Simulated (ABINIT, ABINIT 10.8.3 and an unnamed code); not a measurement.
**Do two plane-wave codes agree on Cs2LiGaF6 (P-3m1)?**

Aim: repeat a many-body step on Cs2LiGaF6 (P-3m1) in a second program.

Program: ABINIT 10.8.3 and the unnamed code. Level of theory: LDA and many-body steps on it, plane waves. Results are calculated unless marked as measured.

This is a report of a sequence of runs, with most program output left out.

### 1. The starting structure

It takes space group P-3m1 (No. 164, trigonal). Conventional cell: a = 6.249 Å, b = 6.249 Å, c = 5.086 Å, α = 90.00°, β = 90.00°, γ = 120.00°. Nearest to Cs lie 12 F at 3.14 to 3.33 Å. Nearest to Li lie 6 F at 2.01 Å. Ga has 6 F at 1.93 Å nearest. F has 1 Ga at 1.93 Å and 1 Li at 2.01 Å and 4 Cs at 3.14 to 3.33 Å nearest. Farther neighbours and most contacts between anions are not listed.

The cell and positions come from the Crystallography Open Database and are kept as given unless a step says otherwise. Spin-orbit coupling is left out unless a step names it.

### 2. Empty states on the mesh, 3×3×2 mesh, 340 bands

This step: ABINIT 10.8.3; DFT, LDA, plane waves, norm-conserving pseudopotentials.

The sums over transitions need many empty states on a uniform mesh; this step solves for them.

Input file run.abi:

```
acell 3*1.0 Angstrom
rprim 
  6.248999999972 0.000000000007 0.000000000000
  -3.124499999992 5.411792748221 0.000000000000
  0.000000000000 0.000000000000 5.086000000000
ntypat 4
znucl 55 3 31 9
natom 10
typat 1 1 2 3 4 4 4 4 4 4
xred 
  0.333333333333 0.666666666667 0.269900000000
  0.666666666667 0.333333333333 0.730100000000
  0.000000000000 0.000000000000 0.500000000000
  0.000000000000 0.000000000000 0.000000000000
  0.139000000000 0.278000000000 0.761800000000
  0.722000000000 0.861000000000 0.761800000000
  0.139000000000 0.861000000000 0.761800000000
  0.278000000000 0.139000000000 0.238200000000
  0.861000000000 0.722000000000 0.238200000000
  0.861000000000 0.139000000000 0.238200000000
pp_dirpath "pseudos"
pseudos "Cs.upf, Li.upf, Ga.upf, F.upf"
ecut 45
ngkpt 3 3 2
nshiftk 1
shiftk 0 0 0
kptopt 1
chksymbreak 0
iscf -2
irdden 1
istwfk *1
nband 340
nbdbuf 30
tolwfr 1e-09
nstep 60
prtvol 0
indata_prefix "in"
outdata_prefix "out"
tmpdata_prefix "tmp"
```

The run is started by

```console
$ OMP_NUM_THREADS=1 mpirun -n 4 abinit run.abi > log
```

Numbers from this step:

```
gap                                                           : 5.993 eV
k of the valence top                                          : 0, 0, 0
k of the conduction bottom                                    : 0, 0, 0
least direct gap                                              : 5.993 eV
k points computed                                             : 6
lowest point of the top converged band, above the valence top : 72.4171 eV
```

On this mesh the gap is 5.993 eV.

The density comes from a self-consistent run that is not shown.

### 3. Screening, 3×3×2 mesh, 151 bands, screening to 141.5 eV

The RPA dielectric matrix is built and inverted for each q.

This step: RPA screening on LDA, plane waves, norm-conserving pseudopotentials.

Edit run.abi of step 2 so:

```diff
@@ -28,10 +28,11 @@
 chksymbreak 0
-iscf -2
-irdden 1
 istwfk *1
-nband 340
-nbdbuf 30
-tolwfr 1e-09
-nstep 60
-prtvol 0
+occopt 1
+irdwfk 1
+optdriver 3
+nband 151
+ecuteps 5.2
+inclvkb 2
+awtr 1
+symchi 1
 indata_prefix "in"
```

This step gave:

* ε∞ with local fields, on this mesh, along the program's q direction: 2.19
* the same without local fields: 2.462
* plasma frequency: 25.95 eV
* plane waves in the screening matrix: 645

Local fields lower ε∞ by 11 %. On a Γ-centred mesh this coarse the value itself is usually too large, while a short band sum pulls it down.

### 4. ABINIT, norm-conserving, Godby-Needs plasmon pole

The self-energy is evaluated for the states that the input lists, and the levels follow from it, in one-shot runs by the linearised quasiparticle equation.

This step: G0W0 on LDA, plane waves, norm-conserving pseudopotentials.

Edit run.abi of step 3 so:

```diff
@@ -31,8 +31,15 @@
 irdwfk 1
-optdriver 3
+optdriver 4
 nband 151
+gwcalctyp 0
+ecutsigx 45
+symsigma 1
+nkptgw 1
+kptgw 
+  0.0000000000 0.0000000000 0.0000000000
+bdgw 
+  40 44
 ecuteps 5.2
-inclvkb 2
-awtr 1
-symchi 1
+irdscr 1
+ppmodel 1
 indata_prefix "in"
```

Numbers from this step:

* G0W0 gap on the points computed: 10.08 eV
* starting gap on the mesh: 5.993 eV
* k of the valence top: 0, 0, 0
* k of the conduction bottom: 0, 0, 0
* Z at the valence top: 0.795
* Z at the conduction bottom: 0.876
* least direct G0W0 gap on the computed points: 10.08 eV

The gap on the mesh goes from 5.99 eV to 10.08 eV, a correction of +4.08 eV.

### 5. Screening, 3×3×2 mesh, 151 bands, screening to 141.5 eV

This step: RPA screening on LDA, plane waves, norm-conserving pseudopotentials.

Edit run.abi of step 4 so:

```diff
@@ -31,15 +31,14 @@
 irdwfk 1
-optdriver 4
+optdriver 3
 nband 151
-gwcalctyp 0
-ecutsigx 45
-symsigma 1
-nkptgw 1
-kptgw 
-  0.0000000000 0.0000000000 0.0000000000
-bdgw 
-  40 44
 ecuteps 5.2
-irdscr 1
-ppmodel 1
+inclvkb 2
+awtr 1
+symchi 1
+gwcalctyp 2
+nfreqre 16
+freqremax 40 eV
+nfreqim 8
+spmeth 1
+nomegasf 120
 indata_prefix "in"
```

Numbers from this step:

| Quantity | Value |
| --- | --- |
| ε∞ with local fields, on this mesh, along the program's q direction | 2.196 |
| the same without local fields | 2.470 |
| plasma frequency | 25.95 eV |
| plane waves in the screening matrix | 645 |

### 6. ABINIT, norm-conserving, contour deformation

This step: G0W0 on LDA, plane waves, norm-conserving pseudopotentials.

Edit run.abi of step 5 so:

```diff
@@ -31,14 +31,15 @@
 irdwfk 1
-optdriver 3
+optdriver 4
 nband 151
+gwcalctyp 2
+ecutsigx 45
+symsigma 1
+nkptgw 1
+kptgw 
+  0.0000000000 0.0000000000 0.0000000000
+bdgw 
+  40 44
 ecuteps 5.2
-inclvkb 2
-awtr 1
-symchi 1
-gwcalctyp 2
-nfreqre 16
-freqremax 40 eV
-nfreqim 8
-spmeth 1
-nomegasf 120
+irdscr 1
+gwmem 01
 indata_prefix "in"
```

This step gave:

* G0W0 gap on the points computed: 10.03 eV
* starting gap on the mesh: 5.993 eV
* k of the valence top: 0, 0, 0
* k of the conduction bottom: 0, 0, 0
* Z at the valence top: 0.779
* Z at the conduction bottom: 0.87
* least direct G0W0 gap on the computed points: 10.03 eV

Against G0W0 in ABINIT (3×3×2 mesh, 151 bands, screening to 141.5 eV, Godby-Needs plasmon pole), the gap moves by −0.045 eV.

### 7. The unnamed code, norm-conserving, Godby-Needs plasmon pole

This step: unnamed code; G0W0 on LDA, plane waves, norm-conserving pseudopotentials.

G0W0 replaces the xc potential by the self-energy, built once from these orbitals. Only a window of levels is corrected, while the sums run over the empty bands that the input names.

Input file input.yaml:

```yaml
crystal:
  lattice:
    - [6.249, 0.0, 0.0]
    - [-3.1245, 5.4117927482, 0.0]
    - [0.0, 0.0, 5.086]
  atoms:
    - { symbol: Cs, position: [0.3333333333, 0.6666666667, 0.2699] }
    - { symbol: Cs, position: [0.6666666667, 0.3333333333, 0.7301] }
    - { symbol: Li, position: [0.0, 0.0, 0.5] }
    - { symbol: Ga, position: [0.0, 0.0, 0.0] }
    - { symbol: F, position: [0.139, 0.278, 0.7618] }
    - { symbol: F, position: [0.722, 0.861, 0.7618] }
    - { symbol: F, position: [0.139, 0.861, 0.7618] }
    - { symbol: F, position: [0.278, 0.139, 0.2382] }
    - { symbol: F, position: [0.861, 0.722, 0.2382] }
    - { symbol: F, position: [0.861, 0.139, 0.2382] }
kpoints:
  mp_grid: { grid: [3, 3, 2] }
hamiltonian:
  xc: lda
  pseudopotentials: { kind: nc, accuracy: stringent }
scf:
  occupations: { method: fixed }
gw:
  n_empty_bands: 109
  ecut_chi: 141.5
  qp_bands: [v2, c2]
  qp_kpoints: [[0.0, 0.0, 0.0]]
  screening: { model: godby_needs }
  pair_densities: pseudo
  plasmon_pole_fit_frequency: 25.9497
basis:
  ecutwfc: 1224.51
```

The run is started by

```console
$ dft run input.yaml --threads 4 --pin off --max-ram 14745MiB --backend cpu --events-out ev --progress --plain --runs-dir out
```

Run time: 22 s. Hardware: 4 threads; peak memory 1.8 GiB; 85 s of CPU time.

Numbers from this step:

```yaml
g0w0_gap_on_the_points_computed: 10.10 eV
starting_gap_on_the_mesh: 5.993 eV
z_at_the_valence_top: 0.7940
z_at_the_conduction_bottom: 0.8734
k_of_the_valence_top: 0, 0, 0
k_of_the_conduction_bottom: 0, 0, 0
gap_by_the_linearised_equation: 10.15 eV
```

Against G0W0 in ABINIT (3×3×2 mesh, 151 bands, screening to 141.5 eV, Godby-Needs plasmon pole), the gap moves by +0.028 eV.

### 8. The unnamed code, PAW, contour deformation

This step: G0W0 on LDA, plane waves, PAW.

Edit input.yaml of step 7 so:

```diff
@@ -20,3 +20,2 @@
   xc: lda
-  pseudopotentials: { kind: nc, accuracy: stringent }
 scf:
@@ -28,6 +27,2 @@
   qp_kpoints: [[0.0, 0.0, 0.0]]
-  screening: { model: godby_needs }
-  pair_densities: pseudo
-  plasmon_pole_fit_frequency: 25.9497
-basis:
-  ecutwfc: 1224.51
+  screening: { model: contour_deformation }
```

It took 11 s on 4 threads; peak memory 0.75 GiB.

This step gave:

```
G0W0 gap on the points computed : 9.918 eV
starting gap on the mesh        : 5.999 eV
Z at the valence top            : 0.7759
Z at the conduction bottom      : 0.8679
k of the valence top            : 0, 0, 0
k of the conduction bottom      : 0, 0, 0
gap by the linearised equation  : 9.978 eV
```

Against G0W0 in ABINIT (3×3×2 mesh, 151 bands, screening to 141.5 eV, contour deformation), the gap moves by −0.113 eV.

### 9. The unnamed code, norm-conserving, contour deformation

This step: G0W0 on LDA, plane waves, norm-conserving pseudopotentials.

Edit input.yaml of step 8 so:

```diff
@@ -20,2 +20,3 @@
   xc: lda
+  pseudopotentials: { kind: nc, accuracy: stringent }
 scf:
@@ -28 +29,4 @@
   screening: { model: contour_deformation }
+  pair_densities: pseudo
+basis:
+  ecutwfc: 1224.51
```

The job ended after 25 s (4 threads; peak memory 1.7 GiB; 95 s of CPU time).

This step gave:

| Quantity | Value |
| --- | --- |
| G0W0 gap on the points computed | 10.05 eV |
| starting gap on the mesh | 5.993 eV |
| k of the valence top | 0, 0, 0 |
| k of the conduction bottom | 0, 0, 0 |
| gap by the linearised equation | 10.12 eV |

Against G0W0 in ABINIT (3×3×2 mesh, 151 bands, screening to 141.5 eV, contour deformation), the gap moves by +0.017 eV.

### 10. The runs together

Times are wall times on the hardware named with each run, good to a factor of about two.

| run | mesh | bands | screening cutoff (eV) | DFT gap (eV) | gap on the mesh (eV) | direct (eV) | ε∞ used | time |
| --- | --- | --- | --- | --- | --- | --- | --- | --- |
| ABINIT, norm-conserving, Godby-Needs plasmon pole | 3×3×2 | 151 | 141.5 | 5.993 | 10.076 | 10.076 | 2.19 | - |
| ABINIT, norm-conserving, contour deformation | 3×3×2 | 151 | 141.5 | 5.993 | 10.031 | 10.031 | 2.20 | - |
| unnamed code, norm-conserving, Godby-Needs plasmon pole | 3×3×2 | 151 | 141.5 | 5.993 | 10.104 | - | 2.19 | 22 s |
| unnamed code, PAW, contour deformation | 3×3×2 | 147 | 141.5 | 5.999 | 9.918 | - | 2.19 | 11 s |
| unnamed code, norm-conserving, contour deformation | 3×3×2 | 151 | 141.5 | 5.993 | 10.048 | - | 2.19 | 25 s |

### 11. Outcome

* ABINIT, norm-conserving, Godby-Needs plasmon pole: 10.076 eV
* ABINIT, norm-conserving, contour deformation: 10.031 eV
* the unnamed code, norm-conserving, Godby-Needs plasmon pole: 10.104 eV
* the unnamed code, PAW, contour deformation: 9.918 eV
* the unnamed code, norm-conserving, contour deformation: 10.048 eV
* known limits: not at the basis limit; no spin-orbit coupling; coarse k mesh

**Reading.** The unnamed code, norm-conserving, Godby-Needs plasmon pole lies +0.028 eV from ABINIT, norm-conserving, Godby-Needs plasmon pole; the starts differ by +0.0002 eV and the shifts by +0.027 eV. The unnamed code solves the quasiparticle equation for its root while ABINIT linearises it; linearised, the unnamed code gives 10.150 eV, +0.074 eV from ABINIT. The unnamed code, PAW, contour deformation lies −0.113 eV from ABINIT, norm-conserving, contour deformation; the starts differ by +0.006 eV and the shifts by −0.119 eV. The unnamed code solves the quasiparticle equation for its root while ABINIT linearises it; linearised, the unnamed code gives 9.979 eV, −0.052 eV from ABINIT. The unnamed code, norm-conserving, contour deformation lies +0.017 eV from ABINIT, norm-conserving, contour deformation; the starts differ by +0.0002 eV and the shifts by +0.016 eV. The unnamed code solves the quasiparticle equation for its root while ABINIT linearises it; linearised, the unnamed code gives 10.117 eV, +0.086 eV from ABINIT. Rows with PAW differ in potentials and in the treatment of core-valence exchange; only pairs with norm-conserving files and the same frequency model test the programs themselves. The unnamed code builds its density on the GW mesh itself and its time holds the whole chain; ABINIT read a density from a denser mesh. Bands and cutoff are finite, so the gap is not at the basis limit. The miss can reach some tenths of an eV and take either sign; the mesh is an error of its own. In the G0W0 runs levels were corrected at 1 k point alone, so a gap called «on the mesh» is the least over those, and an edge elsewhere would be missed. The 3×3×2 mesh is coarse for this cell (its supercell is 10 Å along the shortest edge). The RPA ε∞ on it, from the LDA start, is 2.19; such meshes misread the long-range screening, most where the gap is narrow. The many-body steps are scalar-relativistic: spin-orbit coupling is not in them.

[Paths, hosts, dates, memory and timing lines, banners, echoed tables and standing remarks are left out of the program output.]

[Logs are printed without paths, hosts, clocks, repeated set-up lines and the standing remarks that a program may print on its own settings, such as how far it seeks lower states.]

[Runs of the session that timed out or met a known fault of the program may be left out.]

[Hosts, paths, dates, database ids (printed as entryN), source tags and the programs' standing remarks are cut or masked in the printed files.]

[G0W0 gaps are taken among the corrected bands and points alone; a level outside them can change the order at an edge.]

[Where the unnamed code stands beside ABINIT at settings called matched, ABINIT's density can come from a denser mesh and the files from another edition; pairs whose starting gaps differed by over 0.03 eV were left out, so agreement reads better than it is.]
